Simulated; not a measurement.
# FeSe2 (Pnnm): relaxation for a chemical potential

Wanted: FeSe2 (Pnnm) at rest, in the settings of the defect cells.

Method: plane-wave PAW DFT, PBEsol; relaxation of a reference phase for chemical potentials; PAW set soft_1.

### Step 1. Starting point

The structure is orthorhombic, space group Pnnm (No. 58). Conventional cell: a = 4.780 Å, b = 5.756 Å, c = 3.581 Å, α = 90.00°, β = 90.00°, γ = 90.00°. Nearest to Fe lie 6 Se at 2.36 to 2.38 Å. Se has 3 Fe at 2.36 to 2.38 Å and 1 Se at 2.53 Å nearest. Farther neighbours and most contacts between anions are not listed.

### Step 2. Reference phase

Cell and atoms are relaxed together, until forces and stress fall under their thresholds.

pbesol/input.yaml

```yaml
crystal:
  lattice:
    - [4.7795933, 0.0, 0.0]
    - [0.0, 5.7562637, 0.0]
    - [0.0, 0.0, 3.5809006]
  atoms:
    - { symbol: Fe, position: [0.0, 0.0, 0.0] }
    - { symbol: Fe, position: [0.5, 0.5, 0.5] }
    - { symbol: Se, position: [0.21326136, 0.36977222, 0.0] }
    - { symbol: Se, position: [0.78673864, 0.63022778, 0.0] }
    - { symbol: Se, position: [0.71326136, 0.13022778, 0.5] }
    - { symbol: Se, position: [0.28673864, 0.86977222, 0.5] }
basis:
  ecutwfc: 420
  xc_grid: 2
hamiltonian:
  xc: pbesol
  pseudopotentials: { kind: paw, paw: { folder: soft_1 }, xc_functional: pbe }
kpoints:
  mp_grid: { grid: [6, 5, 8] }
scf:
  occupations: { method: fermi_dirac, width: 0.01 }
  max_iter: 150
output:
  forces: true
  stress: true
relax:
  f_tol: 0.01
  max_steps: 60
  cell: {}
checkpoint:
  write: "../pbesol.run"
  compress: false
  write_wavefunctions: false
  write_every: 100000
```

Run with:

```
dft run input.yaml --threads 4 --pin off --max-ram 7536MiB --backend cpu --events-out ev --progress --plain --runs-dir out
```

Numbers of over 12 decimals in the logs are rounded to 6 here.

The program printed:

```text
[... repeated set-up lines and file paths are left out, and long positions are rounded to six places ...]
Engine: dft, aarch64-unknown-linux-gnu
Pseudopotentials: kind: paw
Pseudopotential: Fe, paw, valence charge 16, recommended cutoff 420 eV (normal), soft_1/Fe.paw
Pseudopotential: Se, paw, valence charge 16, recommended cutoff 420 eV (normal), soft_1/Se.paw
Functional definition: PBEsol
  exchange = pbesol_x
  correlation = pbesol_c
Crystal: 6 atoms, lattice volume = 98.520 Å³
Basis set: ecut = 420 eV, 1907 PW (Γ), exchange–correlation on 64×80×48 points (8 copies of the dense FFT grid, shifted against one another)
Bands: 58, of which v1, the nominal top of the filled ones, is band 48 counted from 1 (47 counted from 0)
Symmetry: 8 space group operations
Space group: Pnnm (ITA 58), of the structure as read, at distance tolerance 4.6e-5 Å
k-points: 60 of 240
Non-local potential: Fe, projectors of the file, l = 0: 3, l = 1: 2, l = 2: 3, l = 3: 1
Non-local potential: Se, projectors of the file, l = 0: 2, l = 1: 2, l = 2: 3, l = 3: 1
PAW form: soft (Blöchl's): semilocal exchange-correlation on the pseudo side does not see the compensation charge
PAW frozen core: Fe, regenerated for the run's functional, and the local potential with it (the file was generated under x = pbe(κ = 0.804, μ = 0.219515), c = pbe(β = 0.066725))
PAW frozen core: Se, regenerated for the run's functional, and the local potential with it (the file was generated under x = pbe(κ = 0.804, μ = 0.219515), c = pbe(β = 0.066725))
PAW one-centre angular grid: Fe, 590 points (default); XC on 64 Gauss nodes
PAW one-centre angular grid: Se, 590 points (default); XC on 64 Gauss nodes
Initial density: superposition of atomic densities (chi_scale 0.1, normalization cell, long waves kept (reshape's long-wave potential 0.00 eV rms))
Initial wavefunctions: pseudopotential atomic-orbital guess
Functional: x = pbesol(κ = 0.804, μ = 0.123457), c = pbesol(β = 0.046)
SCF iter   1: F=—  HF=-30618.437962 eV  |F-HF|=—  |Δ(HF+E_count)|=         —  Δρ=3.81e-1  dr2=1.75e2  ethr=3.10e-3  ⟨swp⟩=6.0  Hψ=11438  notcnv=0  defer=2
preconditioner: auto → Resta (q_TF=auto, 2.717 Å⁻¹)  ε∞=6.8  [insulator: Δε(μ)=0.026 eV  Ē_g=9.813 eV  σ=0.010 eV  W_gap=0.52  n_scr=34 (ndim 8)  ℏωp=23.7 eV  f_vac=0.000  D(μ)=3.92/eV (n_scr^D=34)  ε∞_Penn≈6.8]
SCF iter   2: F=—  HF=-30599.842815 eV  |F-HF|=—  |Δ(HF+E_count)|=    1.86e1  Δρ=8.01e-2  dr2=4.94e0  ethr=3.10e-3  ⟨swp⟩=4.0  Hψ=8330  notcnv=0  defer=236
SCF iter   3: F=—  HF=-30597.745662 eV  |F-HF|=—  |Δ(HF+E_count)|=    2.10e0  Δρ=3.76e-2  dr2=2.19e0  ethr=3.10e-3  ⟨swp⟩=3.0  Hψ=7500  notcnv=0  defer=238
SCF iter   4: F=—  HF=-30597.297176 eV  |F-HF|=—  |Δ(HF+E_count)|=   4.48e-1  Δρ=1.32e-2  dr2=1.27e-1  ethr=2.28e-3  ⟨swp⟩=3.0  Hψ=5301  notcnv=0  defer=236
SCF iter   5: F=—  HF=-30597.299341 eV  |F-HF|=—  |Δ(HF+E_count)|=   2.16e-3  Δρ=4.67e-3  dr2=2.91e-2  ethr=1.33e-4  ⟨swp⟩=2.8  Hψ=6402  notcnv=0  defer=236
SCF iter   6: F=—  HF=-30597.291942 eV  |F-HF|=—  |Δ(HF+E_count)|=   7.40e-3  Δρ=2.22e-3  dr2=7.40e-3  ethr=3.03e-5  ⟨swp⟩=2.0  Hψ=6008  notcnv=0  defer=236
SCF iter   7: F=—  HF=-30597.291281 eV  |F-HF|=—  |Δ(HF+E_count)|=   6.61e-4  Δρ=9.47e-4  dr2=1.06e-3  ethr=7.71e-6  ⟨swp⟩=2.0  Hψ=4537  notcnv=0  defer=236
SCF iter   8: F=—  HF=-30597.291158 eV  |F-HF|=—  |Δ(HF+E_count)|=   1.23e-4  Δρ=3.58e-4  dr2=1.50e-4  ethr=1.10e-6  ⟨swp⟩=1.0  Hψ=3248  notcnv=0  defer=236
SCF iter   9: F=—  HF=-30597.291144 eV  |F-HF|=—  |Δ(HF+E_count)|=   1.40e-5  Δρ=1.03e-4  dr2=1.13e-5  ethr=1.56e-7  ⟨swp⟩=1.2  Hψ=3288  notcnv=0  defer=236
SCF iter  10: F=—  HF=-30597.291128 eV  |F-HF|=—  |Δ(HF+E_count)|=   1.53e-5  Δρ=1.89e-5  dr2=2.78e-7  ethr=1.17e-8  ⟨swp⟩=2.1  Hψ=4386  notcnv=0  defer=236
SCF iter  11: F=-30597.291129 eV  HF=-30597.291129 eV  |F-HF|=1.12e-8  |Δ(HF+E_count)|=   4.96e-8  Δρ=6.81e-6  dr2=3.15e-8  ethr=1.04e-10  ⟨swp⟩=5.0  Hψ=13705  notcnv=0
SCF 1 converged in 11 iterations: F = -30597.291129 eV  dr2 = 3.15e-8
  greatest PAW one-centre occupation: 1.000 electrons in one spin orbital (limit 2), on the Fe atom at site 1 (counted from 0), in its partial waves of l = 1
relax step   1: F+E_penalty+E_count = -30597.29112853 eV  Δ(F+E_penalty+E_count) = +0.000e0 eV  max|allowed force component| = 3.511e-1 eV/Å  Δτ_max = 0.0000 Å  P = -4.469 GPa  Ω = 98.520 Å³  (11 SCF iters, dr2 threshold 1.00e-7 eV, accepted)
[... the SCF cycles and remarks between the steps are left out from here to the last step ...]
relax step   2: F+E_penalty+E_count = -30597.36000036 eV  Δ(F+E_penalty+E_count) = -6.887e-2 eV  max|allowed force component| = 8.957e-2 eV/Å  Δτ_max = 0.0244 Å  P = -0.807 GPa  Ω = 95.766 Å³  energy of the carried Pulay correction = +1.109e-3 eV  (7 SCF iters, dr2 threshold 6.00e-7 eV, accepted)
relax step   3: F+E_penalty+E_count = -30597.36340596 eV  Δ(F+E_penalty+E_count) = -3.406e-3 eV  max|allowed force component| = 7.519e-3 eV/Å  Δτ_max = 0.0068 Å  P = +0.192 GPa  Ω = 95.151 Å³  energy of the carried Pulay correction = +1.361e-3 eV  (6 SCF iters, dr2 threshold 6.00e-7 eV, accepted)
relax step   4: F+E_penalty+E_count = -30597.36399199 eV  Δ(F+E_penalty+E_count) = -5.860e-4 eV  max|allowed force component| = 1.236e-2 eV/Å  Δτ_max = 0.0023 Å  P = +0.055 GPa  Ω = 95.215 Å³  energy of the carried Pulay correction = +1.335e-3 eV  (6 SCF iters, dr2 threshold 6.00e-7 eV, accepted)
relax step   5: F+E_penalty+E_count = -30597.36408858 eV  Δ(F+E_penalty+E_count) = -9.660e-5 eV  max|allowed force component| = 1.242e-3 eV/Å  Δτ_max = 0.0012 Å  P = +0.010 GPa  Ω = 95.253 Å³  energy of the carried Pulay correction = +1.319e-3 eV  (6 SCF iters, dr2 threshold 7.05e-8 eV, accepted)
Initial wavefunctions: pseudopotential atomic-orbital guess (no wavefunctions were taken with the density)
iter 1 solved again at ethr=7.73e-8 eV; its pass at ethr=3.10e-3 eV (dr2=7.42e-5 eV) is discarded
SCF iter   1: F=—  HF=-30597.362761 eV  |F-HF|=—  |Δ(HF+E_count)|=         —  Δρ=5.48e-5  dr2=5.72e-7  ethr=7.73e-8  ⟨swp⟩=3.2  Hψ=22269  notcnv=0
SCF iter   2: F=—  HF=-30597.362761 eV  |F-HF|=—  |Δ(HF+E_count)|=   6.14e-8  Δρ=3.80e-5  dr2=5.23e-7  ethr=5.96e-10  ⟨swp⟩=2.0  Hψ=6362  notcnv=0
SCF iter   3: F=—  HF=-30597.362761 eV  |F-HF|=—  |Δ(HF+E_count)|=   1.23e-9  Δρ=4.02e-6  dr2=3.91e-9  ethr=5.45e-10  ⟨swp⟩=2.1  Hψ=6321  notcnv=0
SCF iter   4: F=—  HF=-30597.362761 eV  |F-HF|=—  |Δ(HF+E_count)|=   6.60e-9  Δρ=1.97e-6  dr2=3.51e-9  ethr=4.08e-12  ⟨swp⟩=2.9  Hψ=7047  notcnv=0
SCF iter   5: F=—  HF=-30597.362761 eV  |F-HF|=—  |Δ(HF+E_count)|=  8.48e-10  Δρ=8.32e-7  dr2=6.83e-10  ethr=3.66e-12  ⟨swp⟩=2.0  Hψ=5815  notcnv=0
SCF iter   6: F=-30597.362761 eV  HF=-30597.362761 eV  |F-HF|=6.18e-11  |Δ(HF+E_count)|=  1.82e-11  Δρ=1.96e-7  dr2=3.62e-11  ethr=1.00e-12  ⟨swp⟩=3.8  Hψ=16240  notcnv=0
SCF 6 converged in 6 iterations: F = -30597.362761 eV  dr2 = 3.62e-11
relax step   6: F+E_penalty+E_count = -30597.36276091 eV  Δ(F+E_penalty+E_count) = +1.328e-3 eV  max|allowed force component| = 1.265e-3 eV/Å  Δτ_max = 0.0000 Å  P = +0.012 GPa  Ω = 95.253 Å³  stress off target by 1.41e-2 GPa  SCF on the basis re-selected at this cell (its energy is not comparable with the rows above)  (6 SCF iters)
basis re-selected at this cell: Δ(F+E_penalty+E_count) = +1.328e-3 eV, ΔP = +0.002 GPa vs the last step (what re-selecting the basis moved, of the pressure what is left beyond the Pulay correction that the steps carried, after the strain that the cell walked [...]
SCF converged after 6 iterations
Free energy (F): -30597.362761 eV
Harris-Foulkes:  -30597.362761 eV  (|F-HF|=6.18e-11)
Internal energy: -30597.362761 eV  (E = F + TS)
E sigma→0 (E₀):  -30597.362761 eV
Fermi energy:    14.051803 eV
--- Per-component energies (eV) ---
  E_band       = -1796.475232
  E_kinetic    = 1119.757833
  E_local      = -14110.525367  (includes V_loc(G=0)·N_el)
  E_nonlocal   = -827.459191
  E_hartree    = 7041.714892
  E_xc         = -564.036484
  E_vxc        = -653.036125  (∫ρ·V_xc dr)
  E_paw        = -11048.038354  (= ΣΔE_a)
  E_vpaw       = -1408.638513  (= ΣTr[D̂ρ^β])
  E_aug_tail   = -0.003423  (compensation charges beyond the density's cutoff)
  E_ewald      = -12213.164877
  E_core_change = 4.392211  (= ΣΔE_core)
  E_smearing   = -0.000000  (= −TS)
  E_closure    = -0.000000  (closes the sum)
  Σ components = -30597.362761   (vs F -30597.362761, Δ=0.00e0)
--- Forces (eV/Å), atoms counted from 1 ---
  atom   1  Fe    -0.00000000    -0.00000000     0.00000000
  atom   2  Fe     0.00000000     0.00000000     0.00000000
  atom   3  Se     0.00126507     0.00000276     0.00000000
  atom   4  Se    -0.00126507    -0.00000276     0.00000000
  atom   5  Se     0.00126507    -0.00000276     0.00000000
  atom   6  Se    -0.00126507     0.00000276     0.00000000
  max |Σ_I F_I| component: 4.34e-19 eV/Å
--- Stress (GPa, compression-positive) ---
        0.014074       0.000000      -0.000000
        0.000000       0.013592      -0.000000
       -0.000000      -0.000000       0.009464
  P = ⅓ Tr σ = 0.0124 GPa (0.124 kbar)
--- Relaxed structure (5 steps of the walk, 5 accepted, 1 SCFs on fresh bases) ---
  F+E_penalty+E_count = -30597.36276091 eV   max|allowed force component| = 1.265e-3 eV/Å   (the final SCF, on the basis selected at the relaxed cell)
  cell:  # Å, volume = 95.2531 Å³
    - [4.721413, 0.0, 0.0]
    - [0.0, 5.688744, 0.0]
    - [0.0, 0.0, 3.546424]
  atoms:
    - { symbol: Fe, position: [0, 0, 0.0] }
    - { symbol: Fe, position: [0.500000, 0.5, 0.500000] }
    - { symbol: Se, position: [0.218818, 0.366688, 0.0] }
    - { symbol: Se, position: [0.781182, 0.633312, 0.0] }
    - { symbol: Se, position: [0.718818, 0.133312, 0.500000] }
    - { symbol: Se, position: [0.281182, 0.866688, 0.500000] }
```

Elapsed: 48 s, on 4 threads of Arm Neoverse N1, shared host; peak memory 0.61 GiB.

This run has no spin polarisation, although Fe can carry a moment.

Step by step:

| step | energy less that of the first step (eV) | largest force component (eV/Å) | pressure (GPa) | volume (Å³) |
| --- | --- | --- | --- | --- |
| 1 | 0.0000 | 0.3511 | -4.47 | 98.52 |
| 2 | -0.0689 | 0.0896 | -0.81 | 95.77 |
| 3 | -0.0723 | 0.0075 | 0.19 | 95.15 |
| 4 | -0.0729 | 0.0124 | 0.06 | 95.22 |
| 5 | -0.0730 | 0.0012 | 0.01 | 95.25 |
| 6* | -0.0716 | 0.0013 | 0.01 | 95.25 |

Relaxation steps marked * repeat the geometry before them on a plane-wave basis chosen anew for their cell, so energy and pressure can jump there.

The run keeps the 8 symmetry operations that it works with, so distortions that break them were not tested.

| conventional cell, symmetrised | before | after | change |
| --- | --- | --- | --- |
| a (Å) | 4.780 | 4.721 | -1.2 % |
| b (Å) | 5.756 | 5.689 | -1.2 % |
| c (Å) | 3.581 | 3.546 | -1.0 % |
| volume (Å³/atom) | 16.42 | 15.88 | -3.3 % |

The atoms that moved most (Å, as changes of fractional coordinates times the final cell):

| atom | dx | dy | dz | length |
| --- | --- | --- | --- | --- |
| Se4 | -0.026 | 0.018 | 0.000 | 0.032 |
| Se6 | -0.026 | -0.018 | 0.000 | 0.032 |
| Se3 | 0.026 | -0.018 | 0.000 | 0.032 |
| Se5 | 0.026 | 0.018 | 0.000 | 0.032 |

Final coordinates:

```
Fe Se
1.0
     4.72141    0.00000    0.00000
     0.00000    5.68874    0.00000
     0.00000    0.00000    3.54642
Fe Se
2 4
Direct
  0.00000 0.00000 0.00000
  0.50000 0.50000 0.50000
  0.21882 0.36669 0.00000
  0.78118 0.63331 0.00000
  0.71882 0.13331 0.50000
  0.28118 0.86669 0.50000
```

This step gave:

| Property | Result |
| --- | --- |
| energy per atom on the program's zero | -5099.5605 eV |

The relaxation ends with a largest force component of 0.0013 eV/Å and a pressure of 0.01 GPa.

### Step 3. What came out

```
formation energy from Fe (bcc) and Se (trigonal (grey) selenium) : -0.467 eV/atom
volume per atom, start and end                                   : 16.42 and 15.88 Å³
cell vectors at the end, lengths                                 : 4.721, 5.689, 3.546 Å
```

**Reading.** The cell shrank by 3.3 % in volume. First to last step the energy falls by 0.072 eV, across changes of basis; the largest move, 0.032 Å, is that of Se4 and 3 other atoms alike. The energy per atom is on the program's own zero and has a meaning only in differences between runs alike.

[Logs are printed without paths, hosts, clocks, repeated set-up lines and the standing remarks that a program may print on its own settings, such as how far it seeks lower states.]

[Elemental Th, Pa, Ac and Ra were run at their measured lattice, without relaxation.]

[Hosts, paths, dates, database ids (printed as entryN), source tags and the programs' standing remarks are cut or masked in the printed files.]
